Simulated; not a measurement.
# Preparing Cu2O (Pn-3m) as a host crystal

Before any defect goes in: Cu2O (Pn-3m) at rest, and how it screens a charge.

Calculated with an electronic-structure code; plane-wave PAW DFT, PBEsol; relaxation of the host's cell and atoms; PAW set soft_1, in the first sound run; inputs show where later runs differ.

## 1. Starting point

The structure is cubic, space group Pn-3m (No. 224). Conventional cell: a = 4.220 Å, b = 4.220 Å, c = 4.220 Å, α = 90.00°, β = 90.00°, γ = 90.00°. Nearest to Cu lie 2 O at 1.83 Å. O has 4 Cu at 1.83 Å nearest. Farther neighbours and most contacts between anions are not listed.

## 2. Host cell relaxation

Lattice and positions are set free, within the symmetry that the program keeps.

cell/input.yaml reads:

```yaml
crystal:
  lattice:
    - [4.22, 0.0, 0.0]
    - [0.0, 4.22, 0.0]
    - [0.0, 0.0, 4.22]
  atoms:
    - { symbol: Cu, position: [0.25, 0.25, 0.25] }
    - { symbol: Cu, position: [0.75, 0.75, 0.25] }
    - { symbol: Cu, position: [0.75, 0.25, 0.75] }
    - { symbol: Cu, position: [0.25, 0.75, 0.75] }
    - { symbol: O, position: [0.0, 0.0, 0.0] }
    - { symbol: O, position: [0.5, 0.5, 0.5] }
basis:
  ecutwfc: 420
  xc_grid: 2
hamiltonian:
  xc: pbesol
  pseudopotentials: { kind: paw, paw: { folder: soft_1 }, xc_functional: pbe }
kpoints:
  mp_grid: { grid: [7, 7, 7] }
scf:
  occupations: { method: fixed }
  max_iter: 100
relax:
  f_tol: 0.005
  max_steps: 60
  cell: {}
output:
  forces: true
  stress: true
checkpoint:
  write: "../cell.run"
  compress: false
  write_wavefunctions: false
  write_every: 100000
```

Started as:

```bash
$ dft run input.yaml --threads 32 --pin off --max-ram 56524MiB --backend cuda --events-out ev --progress --plain --runs-dir out --max-vram 78GiB
```

Numbers of over 12 decimals in the logs are rounded to 6 here.

What it wrote:

```text
[... repeated set-up lines and file paths are left out, and long positions are rounded to six places ...]
Engine: dft, aarch64-unknown-linux-gnu
Pseudopotentials: kind: paw
Pseudopotential: Cu, paw, valence charge 19, recommended cutoff 420 eV (normal), soft_1/Cu.paw
Pseudopotential: O, paw, valence charge 6, recommended cutoff 420 eV (normal), soft_1/O.paw
Functional definition: PBEsol
  exchange = pbesol_x
  correlation = pbesol_c
[...]
Crystal: 6 atoms, lattice volume = 75.151 Å³
Basis set: ecut = 420 eV, 1419 PW (Γ), exchange–correlation on 60×60×60 points (8 copies of the dense FFT grid, shifted against one another)
Bands: 53, of which v1, the nominal top of the filled ones, is band 44 counted from 1 (43 counted from 0)
Symmetry: 48 space group operations
Space group: Pn-3m (ITA 224), of the structure as read, at distance tolerance 4.2e-5 Å
k-points: 20 of 343
Non-local potential: Cu, projectors of the file, l = 0: 3, l = 1: 2, l = 2: 3, l = 3: 1
Non-local potential: O, projectors of the file, l = 0: 2, l = 1: 2, l = 2: 1
PAW form: soft (Blöchl's): semilocal exchange-correlation on the pseudo side does not see the compensation charge
PAW frozen core: Cu, regenerated for the run's functional, and the local potential with it (the file was generated under x = pbe(κ = 0.804, μ = 0.219515), c = pbe(β = 0.066725))
PAW frozen core: O, regenerated for the run's functional, and the local potential with it (the file was generated under x = pbe(κ = 0.804, μ = 0.219515), c = pbe(β = 0.066725))
PAW one-centre angular grid: Cu, 590 points (default); XC on 64 Gauss nodes
PAW one-centre angular grid: O, 110 points (default); XC on 64 Gauss nodes
Initial density: superposition of atomic densities (chi_scale 0.1, normalization cell, long waves kept (reshape's long-wave potential 0.00 eV rms))
Initial wavefunctions: pseudopotential atomic-orbital guess
[...]
Functional: x = pbesol(κ = 0.804, μ = 0.123457), c = pbesol(β = 0.046)
SCF iter   1: F=—  HF=-27474.254975 eV  |F-HF|=—  |Δ(HF+E_count)|=         —  Δρ=8.77e-2  dr2=3.03e0  ethr=3.10e-3  ⟨swp⟩=4.0  Hψ=2915  notcnv=0  defer=96
preconditioner: auto → Resta (q_TF=auto, 2.801 Å⁻¹)  ε∞=11.4  [insulator: Δε(μ)=0.463 eV  Ē_g=9.930 eV  n_scr=26 (ndim 8)  ℏωp=32.1 eV  f_vac=0.001  ε∞_Penn≈11.4]
SCF iter   2: F=—  HF=-27473.989745 eV  |F-HF|=—  |Δ(HF+E_count)|=   2.65e-1  Δρ=2.47e-2  dr2=1.45e-1  ethr=3.10e-3  ⟨swp⟩=2.0  Hψ=1811  notcnv=0  defer=109
[...]
SCF iter   5: F=—  HF=-27473.970319 eV  |F-HF|=—  |Δ(HF+E_count)|=   2.15e-2  Δρ=2.80e-3  dr2=2.95e-3  ethr=5.43e-5  ⟨swp⟩=2.1  Hψ=1577  notcnv=0  defer=96
automatic band count: iteration 5 solves 51 bands in place of 53: the levels show a gap, and the empty bands left out lie too high to hold charge; the band table lists the bands solved (type scf.n_extra_bands for more)
SCF iter   6: F=—  HF=-27473.973737 eV  |F-HF|=—  |Δ(HF+E_count)|=   3.42e-3  Δρ=1.03e-3  dr2=6.26e-4  ethr=3.35e-6  ⟨swp⟩=2.0  Hψ=1578  notcnv=0  defer=96
[...]
SCF iter   9: F=-27473.973546 eV  HF=-27473.973546 eV  |F-HF|=1.23e-8  |Δ(HF+E_count)|=   2.07e-7  Δρ=9.27e-6  dr2=5.58e-8  ethr=1.14e-10  ⟨swp⟩=3.0  Hψ=3890  notcnv=0
SCF 1 converged in 9 iterations: F = -27473.973546 eV  dr2 = 5.58e-8
  greatest PAW one-centre occupation: 1.000 electrons in one spin orbital (limit 2), on the Cu atom at site 3 (counted from 0), in its partial waves of l = 0
relax step   1: F+E_penalty+E_count = -27473.97354568 eV  Δ(F+E_penalty+E_count) = +0.000e0 eV  max|allowed force component| = 2.698e-18 eV/Å  Δτ_max = 0.0000 Å  P = +0.201 GPa  Ω = 75.151 Å³  (9 SCF iters, dr2 threshold 1.00e-7 eV, accepted)
[... the SCF cycles and remarks between the steps are left out from here to the last step ...]
relax step   2: F+E_penalty+E_count = -27473.97349604 eV  Δ(F+E_penalty+E_count) = +4.964e-5 eV  max|allowed force component| = 2.776e-17 eV/Å  Δτ_max = 0.0000 Å  P = +0.107 GPa  Ω = 75.205 Å³  energy of the carried Pulay correction = -1.008e-4 eV  (4 SCF iters, dr2 threshold 1.01e-7 eV, accepted)
relax step   3: F+E_penalty+E_count = -27473.97340241 eV  Δ(F+E_penalty+E_count) = +9.363e-5 eV  max|allowed force component| = 1.850e-17 eV/Å  Δτ_max = 0.0000 Å  P = +0.000 GPa  Ω = 75.265 Å³  energy of the carried Pulay correction = -2.145e-4 eV  (6 SCF iters, dr2 threshold 2.85e-8 eV, accepted)
[...]
SCF 4 converged in 6 iterations: F = -27473.973571 eV  dr2 = 1.04e-11
relax step   4: F+E_penalty+E_count = -27473.97357145 eV  Δ(F+E_penalty+E_count) = -1.690e-4 eV  max|allowed force component| = 2.467e-17 eV/Å  Δτ_max = 0.0000 Å  P = +0.005 GPa  Ω = 75.265 Å³  stress off target by 4.63e-3 GPa  SCF on the basis re-selected at this cell (its energy is not comparable with the rows above)  (6 SCF iters)
[...]
SCF converged after 6 iterations
Free energy (F): -27473.973571 eV
Harris-Foulkes:  -27473.973571 eV  (|F-HF|=7.28e-12)
Internal energy: -27473.973571 eV  (E = F + TS)
E sigma→0 (E₀):  -27473.973571 eV
Fermi energy:    11.026554 eV
--- Per-component energies (eV) ---
  E_band       = -1831.516697
  E_kinetic    = 1377.211461
  E_local      = -21363.564085  (includes V_loc(G=0)·N_el)
  E_nonlocal   = 3693.038773
  E_hartree    = 9027.219857
  E_xc         = -409.171433
  E_vxc        = -528.411568  (∫ρ·V_xc dr)
  E_paw        = -7439.449630  (= ΣΔE_a)
  E_vpaw       = -3064.236373  (= ΣTr[D̂ρ^β])
  E_aug_tail   = 0.005351  (compensation charges beyond the density's cutoff)
  E_ewald      = -12360.159252
  E_core_change = 0.895386  (= ΣΔE_core)
  E_smearing   = -0.000000  (= −TS)
  E_closure    = -0.000000  (closes the sum)
  Σ components = -27473.973571   (vs F -27473.973571, Δ=0.00e0)
--- Forces (eV/Å), atoms counted from 1 ---
  atom   1  Cu    -0.00000000    -0.00000000    -0.00000000
  atom   2  Cu    -0.00000000     0.00000000     0.00000000
  atom   3  Cu    -0.00000000     0.00000000    -0.00000000
  atom   4  Cu     0.00000000    -0.00000000    -0.00000000
  atom   5  O      0.00000000     0.00000000     0.00000000
  atom   6  O     -0.00000000     0.00000000    -0.00000000
  max |Σ_I F_I| component: 4.63e-18 eV/Å
--- Stress (GPa, compression-positive) ---
        0.004626      -0.000000       0.000000
       -0.000000       0.004626       0.000000
        0.000000       0.000000       0.004626
  P = ⅓ Tr σ = 0.0046 GPa (0.046 kbar)
--- Band table (eV; the first three rows and the last of 20) ---
  k-point 0: bands = ["-100.8165", "-100.8147", "-100.8147", "-100.8147", [... 45 left out ...] "19.0505", "20.3424", "20.3424", "20.3424"]
  k-point 1: bands = ["-100.8164", "-100.8148", "-100.8147", "-100.8147", [... 45 left out ...] "18.9471", "19.2737", "19.8672", "19.8672"]
  [... further k-points left out ...]
--- Relaxed structure (3 steps of the walk, 3 accepted, 1 SCFs on fresh bases) ---
  F+E_penalty+E_count = -27473.97357145 eV   max|allowed force component| = 2.467e-17 eV/Å   (the final SCF, on the basis selected at the relaxed cell)
  cell:  # Å, volume = 75.2649 Å³
    - [4.222122, 0, 0.0]
    - [0, 4.222122, 0]
    - [0, 0, 4.222122]
  atoms:
    - { symbol: Cu, position: [0.250000, 0.250000, 0.250000] }
    - { symbol: Cu, position: [0.75, 0.75, 0.250000] }
    - { symbol: Cu, position: [0.75, 0.250000, 0.75] }
    - { symbol: Cu, position: [0.250000, 0.75, 0.75] }
    - { symbol: O, position: [0, 0, 0] }
    - { symbol: O, position: [0.500000, 0.500000, 0.500000] }
```

The job ended after 2.4 s (1 × NVIDIA GB200 with 32 threads of Arm Neoverse V2, shared host; peak memory 0.98 GiB).

Little changed from the start: no atom moved by 0.005 Å and no cell edge by 0.1 %.

Numbers from this step:

* pressure: 0.004626 GPa

## 3. Dielectric tensors of the host

The response to a uniform electric field gives the electronic dielectric tensor.

This step: plane-wave PAW DFPT, PBEsol; dielectric tensors, Born charges and zone-centre modes of the host; PAW set soft_1.

eps/input.yaml reads:

```yaml
crystal:
  lattice:
    - [4.2221222976, 0.0, 0.0]
    - [0.0, 4.2221222976, 0.0]
    - [0.0, 0.0, 4.2221222976]
  atoms:
    - { symbol: Cu, position: [0.25, 0.25, 0.25] }
    - { symbol: Cu, position: [0.75, 0.75, 0.25] }
    - { symbol: Cu, position: [0.75, 0.25, 0.75] }
    - { symbol: Cu, position: [0.25, 0.75, 0.75] }
    - { symbol: O, position: [0.0, 0.0, 0.0] }
    - { symbol: O, position: [0.5, 0.5, 0.5] }
basis:
  ecutwfc: 420
hamiltonian:
  xc: pbesol
  pseudopotentials: { kind: paw, paw: { folder: soft_1 }, xc_functional: pbe }
kpoints:
  mp_grid: { grid: [6, 6, 6] }
scf:
  occupations: { method: fixed }
  max_iter: 100
phonons:
  method: dfpt
  dielectric: true
  rigid_motions: translations
```

What it wrote:

```text
[...]
Crystal: 6 atoms, lattice volume = 75.265 Å³
Basis set: ecut = 420 eV, 1419 PW (Γ), exchange–correlation on 60×60×60 points (8 copies of the dense FFT grid, shifted against one another)
Bands: 53, of which v1, the nominal top of the filled ones, is band 44 counted from 1 (43 counted from 0)
Symmetry: 48 space group operations
k-points: 68 of 216 (irreducible under 2 space group operations, time reversal used)
[...]
SCF iter   1: F=—  HF=-27474.253404 eV  |F-HF|=—  |Δ(HF+E_count)|=         —  Δρ=8.75e-2  dr2=3.02e0  ethr=3.10e-3  ⟨swp⟩=4.0  Hψ=9920  notcnv=0  defer=317
[...]
SCF iter   2: F=—  HF=-27473.986451 eV  |F-HF|=—  |Δ(HF+E_count)|=   2.67e-1  Δρ=2.46e-2  dr2=1.44e-1  ethr=3.10e-3  ⟨swp⟩=2.0  Hψ=6158  notcnv=0  defer=372
[...]
SCF iter  13: F=-27473.972405 eV  HF=-27473.972405 eV  |F-HF|=3.64e-12  |Δ(HF+E_count)|=    0.00e0  Δρ=1.62e-7  dr2=1.33e-11  ethr=1.00e-12  ⟨swp⟩=10.1  Hψ=17635  notcnv=0
SCF 1 converged in 13 iterations: F = -27473.972405 eV  dr2 = 1.33e-11
[...]
the response reads at least the filled bands of the reference SCF and the lowest empty band at each k-point, and that SCF's band table does not vouch for those bands. The notice of the band table in this run's record says why
[...]
DFPT response loops at Γ: preconditioner auto → Resta (q_TF=auto, 2.800 Å⁻¹)  ε∞=10.4 (no band partly filled); β = 1.00, the filter's whole step (`scf.mixing.beta` (0.50) is not read by the response loops at its default; [...]
── the response to a field inside a basis, on 10×10×10 k-points: an SCF that follows is theirs, and a resumed run solves both again ──
[...]
Bands: 45, of which v1, the nominal top of the filled ones, is band 44 counted from 1 (43 counted from 0)
k-points: 35
[...]
Eigensolver: Dense (35 Hₖ)
SCF iter   1: F=—  HF=-27473.891213 eV  |F-HF|=—  |Δ(HF+E_count)|=         —  Δρ=3.49e-4  dr2=2.44e-5  ethr=1.00e-1
[...]
SCF iter   3: F=—  HF=-27473.891251 eV  |F-HF|=—  |Δ(HF+E_count)|=   4.11e-6  Δρ=2.64e-4  dr2=2.46e-5  ethr=2.77e-8
[...]
SCF 1 converged in 6 iterations: F = -27473.891226 eV  dr2 = 7.17e-8
[...]
SCF converged after 13 iterations
[...]
--- Phonons (Γ-DFPT): 2 representative perturbations + reference, on 68 of 216 k-points (Σ response iterations 20) ---
  k mesh reduced under 2 symmetry operations, with k and −k counted as one. Each operation leaves every solved perturbation unchanged. A smaller set is not considered because the run solves the response to a homogeneous field
  ASR residual: 1.495e-4 → 0.000e0 eV/Å²; symmetrization residual: 2.509e-5 eV/Å²
  ASR residual per site (eV/Å²): 8.30e-5 8.30e-5 8.30e-5 8.30e-5 1.50e-4 1.50e-4
  Γ frequencies (cm⁻¹): 0.00 0.00 0.00 67.84 67.84 67.84 83.93 83.93 145.96 145.96 145.96 358.20 530.01 530.01 530.01 649.22 649.22 649.22
  ε∞ (high-frequency dielectric tensor):
        9.747694    -0.000000     0.000000
       -0.000000     9.747694     0.000000
        0.000000     0.000000     9.747694
  ε⁰ (static dielectric tensor: ions relaxed, cell fixed):
       10.678830    -0.000000     0.000000
       -0.000000    10.678830    -0.000000
        0.000000    -0.000000    10.678830
  ε⁰ − ε∞ (ionic part):
        0.931136     0.000000     0.000000
        0.000000     0.931136    -0.000000
        0.000000    -0.000000     0.931136
  softest optical mode at Γ: 67.84 cm⁻¹; the repairs (sum rule, projections) moved no ω² at Γ by more than (3.20 cm⁻¹)²
  Born effective charges Z* (e; rows j = field, columns β = displacement):
    site 0:
         0.83234    0.39221    0.39221
         0.39221    0.83234    0.39221
         0.39221    0.39221    0.83234
    site 1:
         0.83234    0.39221   -0.39221
         0.39221    0.83234   -0.39221
        -0.39221   -0.39221    0.83234
    site 2:
         0.83234   -0.39221    0.39221
        -0.39221    0.83234   -0.39221
         0.39221   -0.39221    0.83234
    site 3:
         0.83234   -0.39221   -0.39221
        -0.39221    0.83234    0.39221
        -0.39221    0.39221    0.83234
    site 4:
        -1.66468   -0.00000   -0.00000
        -0.00000   -1.66468    0.00000
        -0.00000   -0.00000   -1.66468
    site 5:
        -1.66468   -0.00000   -0.00000
        -0.00000   -1.66468    0.00000
        -0.00000   -0.00000   -1.66468
  Z* charge neutrality: 3.041e-4 e pre-enforcement
  solved inside a basis spanned on kpoints, on 10×10×10 k-points transformed towards the longest dipole: ε∞ is read to err by 4.7e-2, Z* by 2.0e-2 e (field_mesh: kpoints solves on kpoints); Z* is corrected for what the basis lacks
  optical modes at Γ without the LO–TO term, one row a degenerate level:
      ω (cm⁻¹)  modes    IR ((D/Å)²/amu)
         67.84      3             0.0000
         83.93      2             0.0000
        145.96      3             0.7034
        358.20      1             0.0000
        530.01      3             0.0000
        649.22      3            27.6313
  optical modes at Γ + LO–TO along q̂ = [1.0000, 0.0000, 0.0000]:
      ω (cm⁻¹)  modes    IR ((D/Å)²/amu)
         67.84      3             0.0000
         83.93      2             0.0000
        145.96      2             0.4690
        148.13      1             0.2059
        358.20      1             0.0000
        530.01      3             0.0000
        649.22      2            18.4209
[...]
optical modes at Γ + LO–TO along q̂ = [0.0000, 1.0000, 0.0000]:
      ω (cm⁻¹)  modes    IR ((D/Å)²/amu)
[...]
358.20      1             0.0000
        530.01      3             0.0000
        649.22      2            18.4209
        669.56      1             9.2390
  optical modes at Γ + LO–TO along q̂ = [0.0000, 0.0000, 1.0000]:
      ω (cm⁻¹)  modes    IR ((D/Å)²/amu)
         67.84      3             0.0000
         83.93      2             0.0000
        145.96      2             0.4690
        148.13      1             0.2059
        358.20      1             0.0000
        530.01      3             0.0000
        649.22      2            18.4209
        669.56      1             9.2390
```

Elapsed: 12 s, on 1 × NVIDIA GB200 with 32 threads; peak memory 2 GiB; 92 s of CPU time.

The column dr2 measures how far the density is from self-consistency, as an energy; F and HF (Harris–Foulkes) agree once it is small.

Electronic dielectric tensor:

```
9.75 0.00 0.00
0.00 9.75 0.00
0.00 0.00 9.75
```

Static dielectric tensor:

```
10.68  0.00  0.00
 0.00 10.68  0.00
 0.00  0.00 10.68
```

The electronic dielectric tensor is isotropic, 9.75. The static dielectric tensor is isotropic, 10.68.

## 4. Primitive cell on a dense mesh

A dense mesh gives the host's converged energy, against which the supercell's sampling is tested.

This step: plane-wave PAW DFT, PBEsol; single point of the host's primitive cell on a dense mesh; PAW set soft_1.

dense/input.yaml, as its differences from eps/input.yaml of step 3:

```diff
@@ -14,2 +14,3 @@
   ecutwfc: 420
+  xc_grid: 2
 hamiltonian:
@@ -18,9 +19,5 @@
 kpoints:
-  mp_grid: { grid: [6, 6, 6] }
+  mp_grid: { grid: [7, 7, 7] }
 scf:
-  occupations: { method: fixed }
-  max_iter: 100
-phonons:
-  method: dfpt
-  dielectric: true
-  rigid_motions: translations
+  occupations: { method: fermi_dirac, width: 0.01 }
+  max_iter: 80
```

What it wrote:

```text
[...]
device memory: the entry about to start is reckoned to put 1.5 GiB on a device that reports 155.5 GiB free (of which the cap on the GPU budget leaves the run 78.0 GiB)
GPU FFT provider: cuFFT
GPU libraries: cuBLAS 13.8.1, cuFFT 12.4.0, cuSOLVER 12.3.2
GPU matrix products: emulated (plane waves: as basis.precision tells), large ones in fixed point in workspaces of 1.00 GiB
Crystal: 6 atoms, lattice volume = 75.265 Å³
Basis set: ecut = 420 eV, 1419 PW (Γ), exchange–correlation on 60×60×60 points (8 copies of the dense FFT grid, shifted against one another)
Bands: 50, of which v1, the nominal top of the filled ones, is band 44 counted from 1 (43 counted from 0)
Symmetry: 48 space group operations
[...]
k-points: 20 of 343
[...]
GPU buffer pool allocated for 27000 grid points (all kernels)
GPU transforms: local potential and band sums: pruned to the plane-wave sphere, on 30×30×30
[...]
SCF iter   1: F=—  HF=-27474.256311 eV  |F-HF|=—  |Δ(HF+E_count)|=         —  Δρ=8.76e-2  dr2=3.03e0  ethr=3.10e-3  ⟨swp⟩=5.1  Hψ=3094  notcnv=0
[...]
SCF iter   9: F=-27473.973571 eV  HF=-27473.973571 eV  |F-HF|=1.90e-9  |Δ(HF+E_count)|=   9.57e-8  Δρ=6.12e-6  dr2=2.53e-8  ethr=1.14e-10  ⟨swp⟩=3.0  Hψ=2194  notcnv=0
SCF 1 converged in 9 iterations: F = -27473.973571 eV  dr2 = 2.53e-8
[...]
SCF converged after 9 iterations
Free energy (F): -27473.973571 eV
[...]
Internal energy: -27473.973571 eV  (E = F + TS)
E sigma→0 (E₀):  -27473.973571 eV
Fermi energy:    11.310844 eV
[...]
```

Wall time 1.5 s (1 × NVIDIA GB200 with 32 threads); peak memory 1 GiB.

(Part 1 of 2 ends here.)

[Logs are printed without paths, hosts, clocks, repeated set-up lines and the standing remarks that a program may print on its own settings, such as how far it seeks lower states.]

[Hosts, paths, dates, database ids (printed as entryN), source tags and the programs' standing remarks are cut or masked in the printed files.]

[Runs of the host that timed out are not shown.]

[For some hosts the program warned that the k-mesh of the response run may be too coarse for force constants and the static dielectric constant; such warnings are not always shown.]

[The program warned that the k-mesh of a response run behind this text may be too coarse: force constants, and the static dielectric constant and all else formed from them, are not shown converged.]
